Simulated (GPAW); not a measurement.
# SnP (I4mm): the Sn K absorption edge, part 2 of 3

What does one-electron theory with a core hole give for the Sn K edge of SnP (I4mm)?

GPAW 26.7.0; X-ray absorption from dipole matrix elements to empty bands, plane-wave PAW LDA.

So far. Step 2 (The field without a hole): The mesh shows no gap, so the system is treated as a metal and the core electron is put at the Fermi level (neutral cell). Step 3 (Spectrum without a core hole, Sn atom 1): Main maxima below 27 eV (height): 6.2 eV (1.20). A K edge sees empty p states on the absorber.

### Step 5. Spectrum with XCH, Sn atom 1

The holes are 5.4 Å apart. In GPAW the data set carries the hole's charge, so charge=0 means a charged cell and charge=-1 a neutral one. The excited electron is kept in the cell, where it fills the lowest empty states and screens the hole. After the field has converged, empty bands are computed with the density fixed and the dipole matrix elements are summed.

Input file xas.py:

```python
import numpy as np
from ase import Atoms
from ase.parallel import parprint, paropen
from gpaw import GPAW, PW, FermiDirac, Mixer, MixerDif, setup_paths
from gpaw.test import gen
setup_paths.insert(0, '.')
gen('Sn', name='fch1s', xcname='LDA', corehole=(1, 0, 1), write_xml=True)
from gpaw.mpi import world
world.barrier()

atoms = Atoms('Sn4P4',
    cell=[[3.831, -3.831, 0],
     [-3.831, -3.831, 0],
     [0, 3.831, -5.963]],
    scaled_positions=[[0, 0, 0],
     [0.75, 0.25, 0.5],
     [0.5, 0.5, 0],
     [0.25, 0.75, 0.5],
     [0.786, 0.786, 0.572],
     [0.536, 0.036, 0.072],
     [0.286, 0.286, 0.572],
     [0.036, 0.536, 0.072]],
    pbc=True)
atoms.calc = calc = GPAW(legacy_gpaw=True, mode=PW(430, force_complex_dtype=True), xc='LDA', setups={0: 'fch1s'},
    kpts={'size': (5, 5, 5), 'gamma': True}, occupations=FermiDirac(0.1),
    charge=-1, mixer=Mixer(0.1, 5, 50), maxiter=150,
    convergence={'density': 0.0001, 'eigenstates': 1e-6}, txt='scf.txt')
energy = atoms.get_potential_energy() + calc.get_reference_energy()
ef = calc.get_fermi_level()
out = dict(energy=energy, fermi=ef, forces=atoms.get_forces().tolist())
parprint(f'all-electron energy {energy:.4f} eV, Fermi level {ef:.4f} eV')
ev = np.array([[calc.get_eigenvalues(k, s) for k in range(len(calc.get_ibz_k_points()))] for s in range(calc.get_number_of_spins())])
out['homo'], out['lumo'], out['counts'] = ev[ev < ef].max(), ev[ev > ef].min(), sorted(set((ev < ef).sum((0, 2)).tolist()))
out['filled'] = (ev[:, 0] < ef).sum(1).tolist()

from ase.units import Ha
from gpaw.xas import dipole_matrix_elements
nb = int(calc.get_number_of_electrons() / 2) + 107
top, nb = nb, nb + 8 + nb // 12
nscf = calc.fixed_density(kpts={'size': (5, 5, 5), 'gamma': True}, nbands=nb,
    convergence={'bands': top, 'eigenstates': 5e-3}, maxiter=60, txt='nscf.txt')
cell = atoms.cell.array
ops = [cell.T @ U.T @ np.linalg.inv(cell.T) for U in nscf.wfs.kd.symmetry.op_scc]
E = np.arange(-6, 34, 0.1)
fwhm = np.interp(E, [4, 25], [8.49, 8.49])
Y, X, zero, highest = 0, 0, 1e9, 1e9
for spin in range(nscf.get_number_of_spins()):
    wfs = nscf.wfs
    mine = wfs.bd.get_slice()  # this rank's bands
    A = dipole_matrix_elements(wfs.setups[0])
    eps = np.zeros((wfs.kd.nibzkpts, nb))
    d = np.zeros((3, A.shape[1], wfs.kd.nibzkpts, nb), complex)
    for kpt in wfs.kpt_u:
        if kpt.s == spin and 0 in kpt.P_ani:
            eps[kpt.k, mine] = kpt.eps_n * Ha
            d[:, :, kpt.k, mine] = (kpt.weight * wfs.nspins / 2) ** 0.5 * np.inner(A, kpt.P_ani[0])
    world.sum(eps)
    world.sum(d)
    T = np.einsum('amkn,bmkn->abkn', d, d.conj()).real
    T = sum(np.einsum('ai,ijkn,bj->abkn', R, T, R) for R in ops) / len(ops)
    empty = eps > ef
    zero, highest = min(zero, eps[empty].min()), min(highest, eps[:, top - 1].min())
    lines = [(eps, T, empty)] if spin == 0 else lines + [(eps, T, empty)]
for eps, T, empty in lines:
    f = np.einsum('aakn->akn', T).reshape(3, -1)
    x = eps.ravel() - zero
    w = np.interp(x, E, fwhm) / 2.35482
    g = np.exp(-0.5 * ((E[:, None] - x) / w) ** 2) / (w * (2 * np.pi) ** 0.5)
    Y = Y + (f * empty.ravel()) @ g.T
    X = X + (f * ~empty.ravel()) @ g.T
out.update(E=E.round(2).tolist(), xas=Y.tolist(), xes=X.tolist(), zero=zero, valid=highest - zero, nk=len(eps), nb=nb)
for i in range(0, len(E), 10):
    parprint(f'{E[i]:7.2f}', *(f'{v:10.3e}' for v in Y[:, i]))
import json
with paropen('out.json', 'w') as f:
    json.dump(out, f)
```

Run with:

```
$ OMP_NUM_THREADS=1 mpirun -n 4 gpaw python xas.py
```

Numbers of over 12 decimals in the logs are rounded to 6 here.

Output:

```text
Input parameters:
  charge: -1
  convergence: {density: 0.0001,
                eigenstates: 1e-06}
  kpts: {gamma: True,
         size: (5, 5, 5)}
  maxiter: 150
  mixer: {backend: pulay,
          beta: 0.1,
          method: separate,
          nmaxold: 5,
          weight: 50}
  mode: {ecut: 430.0,
         force_complex_dtype: True,
         name: pw}
  occupations: {fixmagmom: False,
                name: fermi-dirac,
                width: 0.1}
  setups: {0: fch1s}

Initialize ...

[... PAW data sets ...]

Reference energy: -679288.252752  # eV

Spin-paired calculation

[... convergence settings ...]
Symmetries present (total): 8
  [... symmetry matrices ...]

125 k-points: 5 x 5 x 5 Monkhorst-Pack grid
18 k-points in the irreducible part of the Brillouin zone
       k-points in crystal coordinates                weights
   0:     0.00000000    0.00000000    0.00000000          1/125
   1:     0.00000000    0.00000000    0.20000000          2/125
   2:     0.00000000    0.00000000    0.40000000          2/125
   3:     0.20000000    0.00000000    0.00000000          8/125
   4:     0.20000000    0.00000000    0.20000000          8/125
   5:     0.20000000    0.00000000    0.40000000          4/125
   6:     0.20000000    0.20000000   -0.20000000          4/125
   7:     0.20000000    0.20000000    0.00000000          8/125
   8:     0.20000000    0.20000000    0.40000000          8/125
   9:     0.40000000    0.00000000   -0.20000000          4/125
          ...
  17:     0.40000000    0.40000000    0.40000000          8/125

Wave functions: Plane wave expansion
  Cutoff energy: 430.000 eV
  Number of coefficients (min, max): 3513, 3557
  Pulay-stress correction: 0.000000 eV/Ang^3 (de/decut=0.000000)
  Using FFTW library
  Wavefunction extrapolation:
    Improved wavefunction reuse through dual PAW basis

Occupation numbers: Fermi-Dirac:
  width: 0.1000  # eV

Eigensolver
   Davidson(niter=2)

Densities:
  Coarse grid: 35*35*35 grid
  Fine grid: 70*70*70 grid
  Total Charge: 0.000000

Density mixing:
  Method: separate
  Backend: pulay
  Linear mixing parameter: 0.1
  old densities: 5
  Width of damping distribution: 1.1
  Damping of long wavelength oscillations: 50

[... Hamiltonian set-up ...]
Number of atoms: 8
Number of atomic orbitals: 52
Number of bands in calculation: 51
Number of valence electrons: 77
Bands to converge: occupied

... initialized

Initializing position-dependent things.

Density initialized from atomic densities
Creating initial wave functions:
  51 bands from LCAO basis set

              Sn
        P         P
            Sn

              P
        Sn        Sn
            P

Atomic positions and initial magnetic moments

Positions:
   0 Sn     0.000000    0.000000    0.000000    ( 0.0000,  0.0000,  0.0000)
   1 Sn     1.915500   -1.915500   -2.981500    ( 0.0000,  0.0000,  0.0000)
   2 Sn     0.000000   -3.831000    0.000000    ( 0.0000,  0.0000,  0.0000)
   3 Sn    -1.915500   -1.915500   -2.981500    ( 0.0000,  0.0000,  0.0000)
   4 P      0.000000   -3.831000   -3.410836    ( 0.0000,  0.0000,  0.0000)
   5 P      1.915500   -1.915500   -0.429336    ( 0.0000,  0.0000,  0.0000)
   6 P     -0.000000    0.000000   -3.410836    ( 0.0000,  0.0000,  0.0000)
   7 P     -1.915500   -1.915500   -0.429336    ( 0.0000,  0.0000,  0.0000)

Unit cell:
           periodic     x           y           z      points  spacing
  1. axis:    yes    3.831000   -3.831000    0.000000    35     0.1409
  2. axis:    yes   -3.831000   -3.831000    0.000000    35     0.1409
  3. axis:    yes    0.000000    3.831000   -5.963000    35     0.1704

  Lengths:   5.417852   5.417852   7.087590
  Angles:  112.470453 112.470453  90.000000

Effective grid spacing dv^(1/3) = 0.1598

iter:   1   -53.410624
iter:   2   -52.582342   -1.39  -1.22
iter:   3   -51.879348   -1.95  -1.32
iter:   4   -51.778107   -2.36  -1.53
iter:   5   -51.748663   -2.88  -1.76
iter:   6   -51.735371   -3.56  -2.11
iter:   7   -51.733787c  -3.92  -2.65
iter:   8   -51.731095c  -4.61  -2.81
iter:   9   -51.730967c  -5.60  -3.15
iter:  10   -51.730965c  -5.24  -3.22
iter:  11   -51.730880c  -6.20c -3.55
iter:  12   -51.730883c  -6.18c -3.66
iter:  13   -51.730889c  -7.53c -3.87
iter:  14   -51.730877c  -8.11c -4.05c

Converged after 14 iterations.

Dipole moment: (-0.000000, -3.204386, 14.948560) |e|*Ang

Energy contributions relative to reference atoms: (reference = -679288.252752)

Kinetic:        +60.078735
Potential:      -57.811257
External:        +0.000000
XC:             -54.115042
Entropy (-ST):   -0.095606
Local:           +0.164490
SIC:             +0.000000
--------------------------
Free energy:    -51.778680
Extrapolated:   -51.730877

Showing only first 2 kpts
 Kpt  Band  Eigenvalues  Occupancy
  0    36      5.65714    2.00000
  0    37      5.80344    2.00000
  0    38      6.46319    1.99991
  0    39      6.75143    1.99844

  1    36      5.42729    2.00000
  1    37      5.42729    2.00000
  1    38      5.73352    2.00000
[...]
Fermi level: 7.46712

No gap
No difference between direct/indirect transitions

Forces in eV/Ang:
  0 Sn    0.00000    0.00000   -0.21729
  1 Sn    0.00000    0.00000   -0.46425
  2 Sn    0.00000    0.00000   -0.12446
  3 Sn    0.00000   -0.00000   -0.46425
  4 P     0.00000    0.00000    0.06788
  5 P     0.00000    0.00000    0.44198
  6 P     0.00000   -0.00000    0.36424
  7 P     0.00000    0.00000    0.44198
Scalar-relativistic atomic LDA calculation for Sn (Tin, Z=50)
Core hole in 1s state (1s occupation: 1.0)
750 radial gridpoints.
|------------------------------------------------|
|------------------------------------------------|
[... the atom generator's iteration count ...]

Energy contributions:
-------------------------
Kinetic:    +5276.056261
XC:          -143.890541
Potential: -10225.661103
-------------------------
Total:      -5093.495383

state      eigenvalue         ekin         rmax
-----------------------------------------------
1s^1.0 : -1088.196241  1367.904766        0.019
2s^2.0 :  -167.334963   290.036643        0.105
2p^6.0 :  -152.111082   277.465433        0.083
3s^2.0 :   -33.069662    83.401320        0.303
3p^6.0 :   -27.833859    78.099019        0.294
3d^10.0:   -19.332510    71.560928        0.244
4s^2.0 :    -5.688765    22.953194        0.727
4p^6.0 :    -4.044466    19.741147        0.763
4d^10.0:    -1.556882    13.630167        0.846
5s^2.0 :    -0.761474     3.525616        1.879
5p^2.0 :    -0.450294     2.286700        2.241
-----------------------------------------------
(units: Bohr and Hartree)

Generating PAW setup
Kinetic energy of the core from tauc = 5260.686108729569
Cutoffs:
rc(s)=2.270
rc(p)=2.400
rc(d)=2.240
rc(vbar)=2.250
rc(comp)=2.260
rc(nct)=2.400

Kinetic energy of the core states: 5128.129960
Charge: 1.0
Core electrons: 35.0
Valence electrons: 14.0
Pseudo-core charge: 0.221958
Shape function alpha=1.958
Pseudo-electron charge 6.372038
state    eigenvalue         norm
--------------------------------
5s(2) :    -0.761474     1.228420
*s    :     0.238526
5p(2) :    -0.450294     1.048618
*p    :     0.549706
4d(10):    -1.556882     0.159600
*d    :    -0.556882
--------------------------------

Diagonalizing with gridspacing h=0.050

state   all-electron     PAW
-------------------------------
5s:      -0.761474    -0.762236
5p:      -0.450294    -0.451667
4d:      -1.556882    -1.557625
*f:                   -0.025424
-------------------------------
<dir> UserWarning: Initial realspace grid (27,27,35) inconsistent with symmetries.
  warnings.warn(
<dir> UserWarning: Initial realspace grid (27,27,35) inconsistent with symmetries.
  warnings.warn(
<dir> UserWarning: Initial realspace grid (27,27,35) inconsistent with symmetries.
  warnings.warn(
<dir> UserWarning: Using symmetrized grid: (35,35,35).

  warnings.warn('Using symmetrized grid: ({},{},{}).\n'.format(*N_c))
<dir> UserWarning: Using symmetrized grid: (35,35,35).

  warnings.warn('Using symmetrized grid: ({},{},{}).\n'.format(*N_c))
<dir> UserWarning: Using symmetrized grid: (35,35,35).

  warnings.warn('Using symmetrized grid: ({},{},{}).\n'.format(*N_c))
<dir> UserWarning: Initial realspace grid (27,27,35) inconsistent with symmetries.
  warnings.warn(
<dir> UserWarning: Using symmetrized grid: (35,35,35).

  warnings.warn('Using symmetrized grid: ({},{},{}).\n'.format(*N_c))
all-electron energy -679339.9836 eV, Fermi level 7.4671 eV
[...]
31.00  1.419e-08  1.419e-08  1.322e-08
  32.00  1.398e-08  1.398e-08  1.225e-08
  33.00  1.350e-08  1.350e-08  1.120e-08
```

Elapsed: 61 s, on 4 MPI ranks of Intel Xeon Platinum 8488C (Sapphire Rapids), shared host; peak memory 0.37 GiB; 4 min of CPU time.

The Sn K spectrum, Sn atom 1, excited-electron core hole (neutral cell) (energy from the lowest empty level; intensity scaled to a mean of 1 over the first 20 eV; polarised curves are means over the symmetry-equivalent atoms):

```
E (eV)  isotropic  ε ⊥ c  ε ∥ c
  -2.0       0.49   0.49   0.48
  -1.0       0.66   0.66   0.65
   0.0       0.83   0.83   0.82
   1.0       0.99   0.99   0.97
   2.0       1.12   1.13   1.10
   3.0       1.20   1.22   1.18
   4.0       1.24   1.26   1.21
   5.0       1.24   1.27   1.20
   6.0       1.21   1.23   1.16
   7.0       1.16   1.18   1.11
   8.0       1.10   1.11   1.06
   9.0       1.04   1.05   1.02
  10.0       0.99   0.99   0.98
  11.0       0.95   0.95   0.95
  12.0       0.92   0.92   0.93
  13.0       0.90   0.89   0.91
  14.0       0.88   0.88   0.89
  15.0       0.87   0.87   0.87
  16.0       0.86   0.86   0.85
  17.0       0.84   0.85   0.83
  18.0       0.82   0.83   0.82
  19.0       0.81   0.80   0.82
  20.0       0.79   0.78   0.83
  21.0       0.78   0.75   0.85
  22.0       0.77   0.73   0.87
  23.0       0.77   0.71   0.90
  24.0       0.78   0.71   0.92
  25.0       0.79   0.71   0.93
  26.0       0.79   0.73   0.93
  27.0       0.80   0.75   0.91
  28.0       0.81   0.77   0.88
  29.0       0.81   0.79   0.84
  30.0       0.80   0.80   0.80
```

Main maxima below 26 eV (height): 4.4 eV (1.25). 

### Step 6. Spectrum with FCH, Sn atom 1

The holes are 5.4 Å apart. In GPAW the data set carries the hole's charge, so charge=0 means a charged cell and charge=-1 a neutral one. The excited electron is left out and a uniform background balances the charge. After the field has converged, empty bands are computed with the density fixed and the dipole matrix elements are summed.

Changed against the first core-hole run: core hole to FCH.

xas.py: that of step 5 with these lines changed.

```diff
@@ -25,3 +25,3 @@
     kpts={'size': (5, 5, 5), 'gamma': True}, occupations=FermiDirac(0.1),
-    charge=-1, mixer=Mixer(0.1, 5, 50), maxiter=150,
+    charge=0, mixer=Mixer(0.1, 5, 50), maxiter=150,
     convergence={'density': 0.0001, 'eigenstates': 1e-6}, txt='scf.txt')
```

Output:

```text
Input parameters:
  convergence: {density: 0.0001,
                eigenstates: 1e-06}
  kpts: {gamma: True,
         size: (5, 5, 5)}
  maxiter: 150
  mixer: {backend: pulay,
          beta: 0.1,
          method: separate,
          nmaxold: 5,
          weight: 50}
  mode: {ecut: 430.0,
         force_complex_dtype: True,
         name: pw}
  occupations: {fixmagmom: False,
                name: fermi-dirac,
[...]
warnings.warn('Using symmetrized grid: ({},{},{}).\n'.format(*N_c))
<dir> UserWarning: Initial realspace grid (27,27,35) inconsistent with symmetries.
  warnings.warn(
<dir> UserWarning: Using symmetrized grid: (35,35,35).

  warnings.warn('Using symmetrized grid: ({},{},{}).\n'.format(*N_c))
all-electron energy -679347.1765 eV, Fermi level 6.8798 eV
[...]
32.00  1.407e-08  1.407e-08  1.278e-08
  33.00  1.375e-08  1.375e-08  1.173e-08
[key lines of the parts left out:]
Converged after 15 iterations.
Dipole moment: (-0.000000, -3.252891, 15.022817) |e|*Ang
Free energy:    -58.962153
Fermi level: 6.87983
```

The job ended after 61 s (4 MPI ranks; peak memory 0.37 GiB).

| E (eV) | first run | this run |
| --- | --- | --- |
| -2.0 | 0.49 | 0.41 |
| -1.0 | 0.66 | 0.57 |
| 0.0 | 0.83 | 0.74 |
| 1.0 | 0.99 | 0.91 |
| 2.0 | 1.12 | 1.06 |
| 3.0 | 1.20 | 1.17 |
| 4.0 | 1.24 | 1.24 |
| 5.0 | 1.24 | 1.26 |
| 6.0 | 1.21 | 1.24 |
| 7.0 | 1.16 | 1.19 |
| 8.0 | 1.10 | 1.13 |
| 9.0 | 1.04 | 1.07 |
| 10.0 | 0.99 | 1.01 |
| 11.0 | 0.95 | 0.96 |
| 12.0 | 0.92 | 0.93 |
| 13.0 | 0.90 | 0.90 |
| 14.0 | 0.88 | 0.88 |
| 15.0 | 0.87 | 0.87 |
| 16.0 | 0.86 | 0.86 |
| 17.0 | 0.84 | 0.84 |
| 18.0 | 0.82 | 0.83 |
| 19.0 | 0.81 | 0.81 |
| 20.0 | 0.79 | 0.79 |
| 21.0 | 0.78 | 0.78 |
| 22.0 | 0.77 | 0.77 |
| 23.0 | 0.77 | 0.77 |
| 24.0 | 0.78 | 0.77 |
| 25.0 | 0.79 | 0.77 |
| 26.0 | 0.79 | 0.78 |
| 27.0 | 0.80 | 0.79 |
| 28.0 | 0.81 | 0.80 |
| 29.0 | 0.81 | 0.80 |
| 30.0 | 0.80 | 0.80 |

Against the first run the r.m.s. difference is 3 %. The highest intensity below 24 eV goes from 4.4 eV (1.25) to 5.0 eV (1.26).

The photon energy of the zero moves by -0.30 eV.

(Continued in part 3 of 3.)

[Banner, clock and machine lines of the logs are left out without a mark of their own.]

[Logs are printed without paths, hosts, clocks, repeated set-up lines and the standing remarks that a program may print on its own settings, such as how far it seeks lower states.]

[Hosts, paths, dates, database ids (printed as entryN), source tags and the programs' standing remarks are cut or masked in the printed files.]

[Lists of maxima count a maximum above −3 eV only where it reaches 4 % of the highest in the window and stands out from its surroundings by 2 % of it (1.5 % where it reaches 55 %); shoulders and weaker maxima are passed over, and of the rest the first, up to two pre-edge ones and the few strongest are named.]
